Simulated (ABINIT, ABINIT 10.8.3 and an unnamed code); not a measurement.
# Do two plane-wave codes agree on SiC (Moissanite)?

Aim: repeat a many-body step on SiC (Moissanite) in a second program.

Main program and level: ABINIT 10.8.3 and the unnamed code; PBE and many-body steps on it, plane waves.

## (1) The structure

Symmetry: P6_3mc, No. 186, hexagonal system. Conventional cell: a = 3.076 Å, b = 3.076 Å, c = 5.048 Å, α = 90.00°, β = 90.00°, γ = 120.00°. Nearest to Si lie 4 C at 1.87 to 1.94 Å. C has 4 Si at 1.87 to 1.94 Å nearest. Farther neighbours are not listed.

The cell and positions come from the Crystallography Open Database and are kept as given unless a step says otherwise.

## (2) Empty states on the mesh, 6×6×4 mesh, 553 bands

This step: ABINIT 10.8.3; DFT, PBE, plane waves, norm-conserving pseudopotentials.

The sums over transitions need many empty states on a uniform mesh; this step solves for them.

File run.abi:

```
acell 3*1.0 Angstrom
rprim 
  3.075999999976 0.000000000005 0.000000000000
  -1.537999999993 2.663894142018 0.000000000000
  0.000000000000 0.000000000000 5.048000000000
ntypat 2
znucl 14 6
natom 4
typat 1 1 2 2
xred 
  0.333333333333 0.666666666667 0.000000000000
  0.666666666667 0.333333333333 0.500000000000
  0.333333333333 0.666666666667 0.385000000000
  0.666666666667 0.333333333333 0.885000000000
pp_dirpath "pseudos"
pseudos "Si.upf, C.upf"
ecut 37
ngkpt 6 6 4
nshiftk 1
shiftk 0 0 0
kptopt 1
chksymbreak 0
irdden 1
istwfk *1
nband 553
prtvol 0
optdriver 6
gwr_task "HDIAGO"
paral_kgb 0
occopt 1
indata_prefix "in"
outdata_prefix "out"
tmpdata_prefix "tmp"
```

The run is started by

```console
$ OMP_NUM_THREADS=1 mpirun -n 4 abinit run.abi > log
```

What it wrote:

```text
.Version 10.8.3 of ABINIT. v10.8.2 released Aug 2026.

 Symmetries : space group P6_3 m c (#186); Bravais hP (primitive hexag.)
[... echo of the input left out ...]
== DATASET  1 ==================================================================
-   mpi_nproc: 4, omp_nthreads: 1 (-1 if OMP is not activated)

--- !DatasetInfo
iteration_state: {dtset: 1, }
dimensions: {natom: 4, nkpt: 21, mband: 553, nsppol: 1, nspinor: 1, nspden: 1, mpw: 3018, }
cutoff_energies: {ecut:  37.0, pawecutdg:  -1.0, }
[...]
Indirect band gap semiconductor
 Fundamental gap:     2.329 (eV)
   VBM:     7.139 (eV) at k: [ 0.0000E+00,  0.0000E+00,  0.0000E+00]
   CBM:     9.468 (eV) at k: [ 3.3333E-01,  3.3333E-01,  0.0000E+00]
 Direct gap:         4.083 (eV) at k: [ 5.0000E-01,  0.0000E+00,  0.0000E+00]

== END DATASET(S) ==============================================================
================================================================================

 -outvars: echo values of variables after computation  --------
           etotal      0.0000000000E+00
            nband         553
             nkpt          21
          spgroup         186
 [... the other variables as echoed above ...]

 Calculation completed.
```

Run time: 84 s. Hardware: 4 MPI ranks of Intel Xeon Platinum 8488C (Sapphire Rapids), shared host; peak memory 2.3 GiB.

This step gave:

```
gap                                                           : 2.329 eV
k of the valence top                                          : 0, 0, 0
k of the conduction bottom                                    : 0.3333, 0.3333, 0
least direct gap                                              : 4.083 eV
k points computed                                             : 21
lowest point of the top converged band, above the valence top : 296.1067 eV
```

On this mesh the gap is 2.329 eV.

The density comes from a self-consistent run that is not shown.

## (3) Screening, 6×6×4 mesh, 227 bands, screening to 247.6 eV

The RPA dielectric matrix is built and inverted for each q.

This step: RPA screening on PBE, plane waves, norm-conserving pseudopotentials.

run.abi, as its differences from that of step 2:

```diff
@@ -22,10 +22,11 @@
 chksymbreak 0
-irdden 1
 istwfk *1
-nband 553
-prtvol 0
-optdriver 6
-gwr_task "HDIAGO"
-paral_kgb 0
 occopt 1
+irdwfk 1
+optdriver 3
+nband 227
+ecuteps 9.1
+inclvkb 2
+awtr 1
+symchi 1
 indata_prefix "in"
```

What it wrote:

```text
.Version 10.8.3 of ABINIT. v10.8.2 released Aug 2026.

 Symmetries : space group P6_3 m c (#186); Bravais hP (primitive hexag.)
[... echo of the input left out ...]
== DATASET  1 ==================================================================
-   mpi_nproc: 4, omp_nthreads: 1 (-1 if OMP is not activated)

--- !DatasetInfo
iteration_state: {dtset: 1, }
dimensions: {natom: 4, nkpt: 21, mband: 227, nsppol: 1, nspinor: 1, nspden: 1, mpw: 3018, }
cutoff_energies: {ecut:  37.0, pawecutdg:  -1.0, }
electrons: {nelect:   1.60000000E+01, charge:   0.00000000E+00, occopt:   1.00000000E+00, tsmear:   1.00000000E-02, }

 SCREENING: Calculation of the susceptibility and dielectric matrices

 Based on a program developped by R.W. Godby, V. Olevano, G. Onida, and L. Reining.
 Incorporated in ABINIT by V. Olevano, G.-M. Rignanese, and M. Torrent.
.Using double precision arithmetic ; gwpc =  8

[... cell and pseudopotentials left out ...]
--------------------------------------------------------------------------------

 ==== K-mesh for the wavefunctions ====
 Number of points in the irreducible wedge :    21
[... list of points left out ...]
 Together with 12 symmetry operations and time-reversal symmetry
 yields   144 points in the full Brillouin Zone.

 ==== Q-mesh for the screening function ====
 Number of points in the irreducible wedge :    21
[... list of points left out ...]
 Together with 12 symmetry operations and time-reversal symmetry
 yields   144 points in the full Brillouin Zone.

 setmesh: FFT mesh size selected  =    24x   24x   40
          total number of points  =        23040

 vcoul_init : cutoff-mode = AUXILIARY_FUNCTION
 q-points for optical limit:   1
     1)      0.000010    0.000020    0.000030

- screening: taking advantage of time-reversal symmetry
- Maximum band index for partially occupied states nbvw = 8
- Remaining bands to be divided among processors   nbcw = 219
- Number of bands treated by each node ~54

 Number of electrons calculated from density =   16.0000; Expected =   16.0000
 average of density, n =  0.057319
 r_s =    1.6089
 omega_plasma =   23.0944 [eV]

 calculating chi0 at frequencies [eV] :
  1    0.000000E+00    0.000000E+00
  2    0.000000E+00    2.309436E+01

--------------------------------------------------------------------------------
  q-point number  1        q = ( 0.000000, 0.000000, 0.000000) [r.l.u.]
--------------------------------------------------------------------------------
[... chi0 elements left out ...]
 For q-point:  0.000010 0.000020 0.000030
  dielectric constant =   6.8433
  dielectric constant without local fields =   7.4946

  Average fulfillment of the sum rule on Im[epsilon] for q-point    1 :     93.90  [%]
[... wings left out ...]
  q-point number  2        q = ( 0.166667, 0.000000, 0.000000) [r.l.u.]
--------------------------------------------------------------------------------
[... chi0 elements left out ...]
  Average fulfillment of the sum rule on Im[epsilon] for q-point    2 :     96.17  [%]

 [... 19 further q-points ...]
```

The job ended after 6.6 min (4 MPI ranks; peak memory 2.6 GiB; 26 min of CPU time).

This step gave:

| Quantity | Value |
| --- | --- |
| ε∞ with local fields, on this mesh, along the program's q direction | 6.843 |
| the same without local fields | 7.495 |
| plasma frequency | 23.09 eV |
| plane waves in the screening matrix | 373 |

Local fields lower ε∞ by 9 %.

## (4) ABINIT, norm-conserving, Godby-Needs plasmon pole

The self-energy is evaluated for the states that the input lists, and the levels follow from it, in one-shot runs by the linearised quasiparticle equation.

This step: G0W0 on PBE, plane waves, norm-conserving pseudopotentials.

run.abi, as its differences from that of step 3:

```diff
@@ -25,8 +25,19 @@
 irdwfk 1
-optdriver 3
+optdriver 4
 nband 227
+gwcalctyp 0
+ecutsigx 37
+symsigma 1
+nkptgw 3
+kptgw 
+  0.0000000000 0.0000000000 0.0000000000
+  0.3333333333 0.3333333333 0.0000000000
+  0.5000000000 0.0000000000 0.0000000000
+bdgw 
+  6 10
+  7 10
+  7 10
 ecuteps 9.1
-inclvkb 2
-awtr 1
-symchi 1
+irdscr 1
+ppmodel 1
 indata_prefix "in"
```

What it wrote:

```text
.Version 10.8.3 of ABINIT. v10.8.2 released Aug 2026.

 Symmetries : space group P6_3 m c (#186); Bravais hP (primitive hexag.)
[... echo of the input left out ...]
== DATASET  1 ==================================================================
-   mpi_nproc: 4, omp_nthreads: 1 (-1 if OMP is not activated)

--- !DatasetInfo
iteration_state: {dtset: 1, }
dimensions: {natom: 4, nkpt: 21, mband: 227, nsppol: 1, nspinor: 1, nspden: 1, mpw: 3018, }
cutoff_energies: {ecut:  37.0, pawecutdg:  -1.0, }
electrons: {nelect:   1.60000000E+01, charge:   0.00000000E+00, occopt:   1.00000000E+00, tsmear:   1.00000000E-02, }

 SIGMA: Calculation of the GW corrections

 Based on a program developped by R.W. Godby, V. Olevano, G. Onida, and L. Reining.
 Incorporated in ABINIT by V. Olevano, G.-M. Rignanese, and M. Torrent.
.Using double precision arithmetic ; gwpc =  8

[... cell and pseudopotentials left out ...]
--------------------------------------------------------------------------------

 ==== K-mesh for the wavefunctions ====
 Number of points in the irreducible wedge :    21
[... list of points left out ...]
 Together with 12 symmetry operations and time-reversal symmetry
 yields   144 points in the full Brillouin Zone.

 ==== Q-mesh for screening function ====
 Number of points in the irreducible wedge :    21
[... list of points left out ...]
 Together with 12 symmetry operations and time-reversal symmetry
 yields   144 points in the full Brillouin Zone.

 vcoul_init : cutoff-mode = AUXILIARY_FUNCTION
 q-points for optical limit:   1
     1)      0.000010    0.000020    0.000030
 setmesh: FFT mesh size selected  =    27x   27x   54
          total number of points  =        39366

 Number of electrons calculated from density =   16.0000; Expected =   16.0000
 average of density, n =  0.057319
 r_s =    1.6089
 omega_plasma =   23.0944 [eV]

 === KS Band Gaps ===
  >>>> For spin  1
   Minimum direct gap =   4.0829 [eV], located at k-point      :   0.5000  0.0000  0.0000
   Fundamental gap    =   2.3294 [eV], Top of valence bands at :   0.0000  0.0000  0.0000
                                       Bottom of conduction at :   0.3333  0.3333  0.0000
 SIGMA fundamental parameters:
 PLASMON POLE MODEL  1
 number of plane-waves for SigmaX                 2997
 number of plane-waves for SigmaC and W            373
 number of plane-waves for wavefunctions          2997
 number of bands                                   227
 number of independent spin polarizations            1
 number of spinorial components                      1
 number of k-points in IBZ                          21
 number of q-points in IBZ                          21
 number of symmetry operations                      12
 number of k-points in BZ                          144
 number of q-points in BZ                          144
 number of frequencies for dSigma/dE                 9
 frequency step for dSigma/dE [eV]                0.25
 number of omega for Sigma on real axis              0
 max omega for Sigma on real axis  [eV]           0.00
 zcut for avoiding poles [eV]                     0.10

 EPSILON^-1 parameters (SCR file):
 dimension of the eps^-1 matrix on file            373
 dimension of the eps^-1 matrix used               373
 number of plane-waves for wavefunctions          2997
 number of bands                                   227
 number of q-points in IBZ                          21
 number of frequencies                               2
 number of real frequencies                          1
 number of imag frequencies                          1

 matrix elements of self-energy operator (all in [eV])

 Perturbative Calculation

--- !SelfEnergy_ee
iteration_state: {dtset: 1, }
kpoint     : [   0.000,    0.000,    0.000, ]
spin       : 1
KS_gap     :    4.620
QP_gap     :    5.500
Delta_QP_KS:    0.880
data: !SigmaeeData |
     Band     E0 <VxcDFT>   SigX SigC(E0)      Z dSigC/dE  Sig(E)    E-E0       E
        6   6.864 -15.055 -17.694   1.893   0.791  -0.264 -15.646  -0.591   6.273
        7   6.864 -15.055 -17.694   1.893   0.791  -0.264 -15.646  -0.591   6.273
        8   7.139 -14.882 -17.276   1.686   0.793  -0.261 -15.443  -0.561   6.577
        9  11.758 -12.188  -7.007  -4.785   0.805  -0.242 -11.869   0.319  12.077
       10  13.157 -12.746  -7.214  -5.184   0.793  -0.261 -12.470   0.276  13.433

--- !SelfEnergy_ee
iteration_state: {dtset: 1, }
kpoint     : [   0.333,    0.333,    0.000, ]
spin       : 1
KS_gap     :    6.371
QP_gap     :    7.430
Delta_QP_KS:    1.059
data: !SigmaeeData |
     Band     E0 <VxcDFT>   SigX SigC(E0)      Z dSigC/dE  Sig(E)    E-E0       E
        7   3.097 -12.979 -16.874   2.739   0.781  -0.280 -13.882  -0.903   2.194
[...]
--- !SelfEnergy_ee
iteration_state: {dtset: 1, }
kpoint     : [   0.500,    0.000,    0.000, ]
spin       : 1
KS_gap     :    4.083
QP_gap     :    5.034
Delta_QP_KS:    0.952
data: !SigmaeeData |
     Band     E0 <VxcDFT>   SigX SigC(E0)      Z dSigC/dE  Sig(E)    E-E0       E
[...]
8   5.651 -14.535 -17.688   2.213   0.788  -0.268 -15.276  -0.741   4.909
        9   9.734 -10.592  -6.058  -4.278   0.821  -0.219 -10.382   0.210   9.944
       10  11.338 -11.767  -6.941  -4.409   0.809  -0.237 -11.429   0.338  11.676

== END DATASET(S) ==============================================================
================================================================================

 -outvars: echo values of variables after computation  --------
           etotal      0.0000000000E+00
            nband         227
             nkpt          21
          spgroup         186
 [... the other variables as echoed above ...]

 Calculation completed.
```

Run time: 2 min. Hardware: 4 MPI ranks; peak memory 2.9 GiB.

Numbers from this step:

```yaml
g0w0_gap_on_the_points_computed: 3.048 eV
starting_gap_on_the_mesh: 2.329 eV
k_of_the_valence_top: 0, 0, 0
k_of_the_conduction_bottom: 0.3333, 0.3333, 0
z_at_the_valence_top: 0.793
z_at_the_conduction_bottom: 0.825
least_direct_g0w0_gap_on_the_computed_points: 5.035 eV
```

The gap on the mesh goes from 2.33 eV to 3.05 eV, a correction of +0.72 eV.

## (5) Screening, 6×6×4 mesh, 227 bands, screening to 247.6 eV

This step: RPA screening on PBE, plane waves, norm-conserving pseudopotentials.

run.abi, as its differences from that of step 4:

```diff
@@ -25,19 +25,14 @@
 irdwfk 1
-optdriver 4
+optdriver 3
 nband 227
-gwcalctyp 0
-ecutsigx 37
-symsigma 1
-nkptgw 3
-kptgw 
-  0.0000000000 0.0000000000 0.0000000000
-  0.3333333333 0.3333333333 0.0000000000
-  0.5000000000 0.0000000000 0.0000000000
-bdgw 
-  6 10
-  7 10
-  7 10
 ecuteps 9.1
-irdscr 1
-ppmodel 1
+inclvkb 2
+awtr 1
+symchi 1
+gwcalctyp 2
+nfreqre 16
+freqremax 40 eV
+nfreqim 8
+spmeth 1
+nomegasf 120
 indata_prefix "in"
```

What it wrote:

```text
.Version 10.8.3 of ABINIT. v10.8.2 released Aug 2026.

 Symmetries : space group P6_3 m c (#186); Bravais hP (primitive hexag.)
[... echo of the input left out ...]
== DATASET  1 ==================================================================
-   mpi_nproc: 4, omp_nthreads: 1 (-1 if OMP is not activated)

--- !DatasetInfo
iteration_state: {dtset: 1, }
dimensions: {natom: 4, nkpt: 21, mband: 227, nsppol: 1, nspinor: 1, nspden: 1, mpw: 3018, }
cutoff_energies: {ecut:  37.0, pawecutdg:  -1.0, }
electrons: {nelect:   1.60000000E+01, charge:   0.00000000E+00, occopt:   1.00000000E+00, tsmear:   1.00000000E-02, }

 SCREENING: Calculation of the susceptibility and dielectric matrices

 Based on a program developped by R.W. Godby, V. Olevano, G. Onida, and L. Reining.
 Incorporated in ABINIT by V. Olevano, G.-M. Rignanese, and M. Torrent.
.Using double precision arithmetic ; gwpc =  8

[... cell and pseudopotentials left out ...]
--------------------------------------------------------------------------------

 ==== K-mesh for the wavefunctions ====
 Number of points in the irreducible wedge :    21
[... list of points left out ...]
 Together with 12 symmetry operations and time-reversal symmetry
 yields   144 points in the full Brillouin Zone.

 ==== Q-mesh for the screening function ====
 Number of points in the irreducible wedge :    21
[... list of points left out ...]
 Together with 12 symmetry operations and time-reversal symmetry
 yields   144 points in the full Brillouin Zone.

 setmesh: FFT mesh size selected  =    24x   24x   40
          total number of points  =        23040

 vcoul_init : cutoff-mode = AUXILIARY_FUNCTION
 q-points for optical limit:   1
     1)      0.000010    0.000020    0.000030

- screening: taking advantage of time-reversal symmetry
- Maximum band index for partially occupied states nbvw = 8
- Remaining bands to be divided among processors   nbcw = 219
- Number of bands treated by each node ~54

 Number of electrons calculated from density =   16.0000; Expected =   16.0000
 average of density, n =  0.057319
 r_s =    1.6089
 omega_plasma =   23.0944 [eV]

 calculating chi0 at frequencies [eV] :
  1    0.000000E+00    0.000000E+00
  2    2.666667E+00    0.000000E+00
  3    5.333333E+00    0.000000E+00
[...]
23    0.000000E+00    5.881732E+01
 24    0.000000E+00    8.281543E+01

--------------------------------------------------------------------------------
  q-point number  1        q = ( 0.000000, 0.000000, 0.000000) [r.l.u.]
--------------------------------------------------------------------------------
[... chi0 elements left out ...]
  [... further frequencies ...]

 No. of calculated frequencies >  15, stop printing
 For q-point:  0.000010 0.000020 0.000030
  dielectric constant =   6.9335
  dielectric constant without local fields =   7.5987

  Average fulfillment of the sum rule on Im[epsilon] for q-point    1 :     93.90  [%]
[... wings left out ...]
  q-point number  2        q = ( 0.166667, 0.000000, 0.000000) [r.l.u.]
--------------------------------------------------------------------------------
[... chi0 elements left out ...]
  [... further frequencies ...]

 No. of calculated frequencies >  15, stop printing
  Average fulfillment of the sum rule on Im[epsilon] for q-point    2 :     96.17  [%]

 [... 19 further q-points ...]
```

It took 16 min on 4 MPI ranks; peak memory 3.1 GiB.

Numbers from this step:

* ε∞ with local fields, on this mesh, along the program's q direction: 6.934
* the same without local fields: 7.599
* plasma frequency: 23.09 eV
* plane waves in the screening matrix: 373

(Continued in part 2 of 2.)

[Paths, hosts, dates, memory and timing lines, banners, echoed tables and standing remarks are left out of the program output.]

[Logs are printed without paths, hosts, clocks, repeated set-up lines and the standing remarks that a program may print on its own settings, such as how far it seeks lower states.]

[Runs of the session that timed out or met a known fault of the program may be left out.]

[Hosts, paths, dates, database ids (printed as entryN), source tags and the programs' standing remarks are cut or masked in the printed files.]

[G0W0 gaps are taken among the corrected bands and points alone; a level outside them can change the order at an edge.]

[Where the unnamed code stands beside ABINIT at settings called matched, ABINIT's density can come from a denser mesh and the files from another edition; pairs whose starting gaps differed by over 0.03 eV were left out, so agreement reads better than it is.]
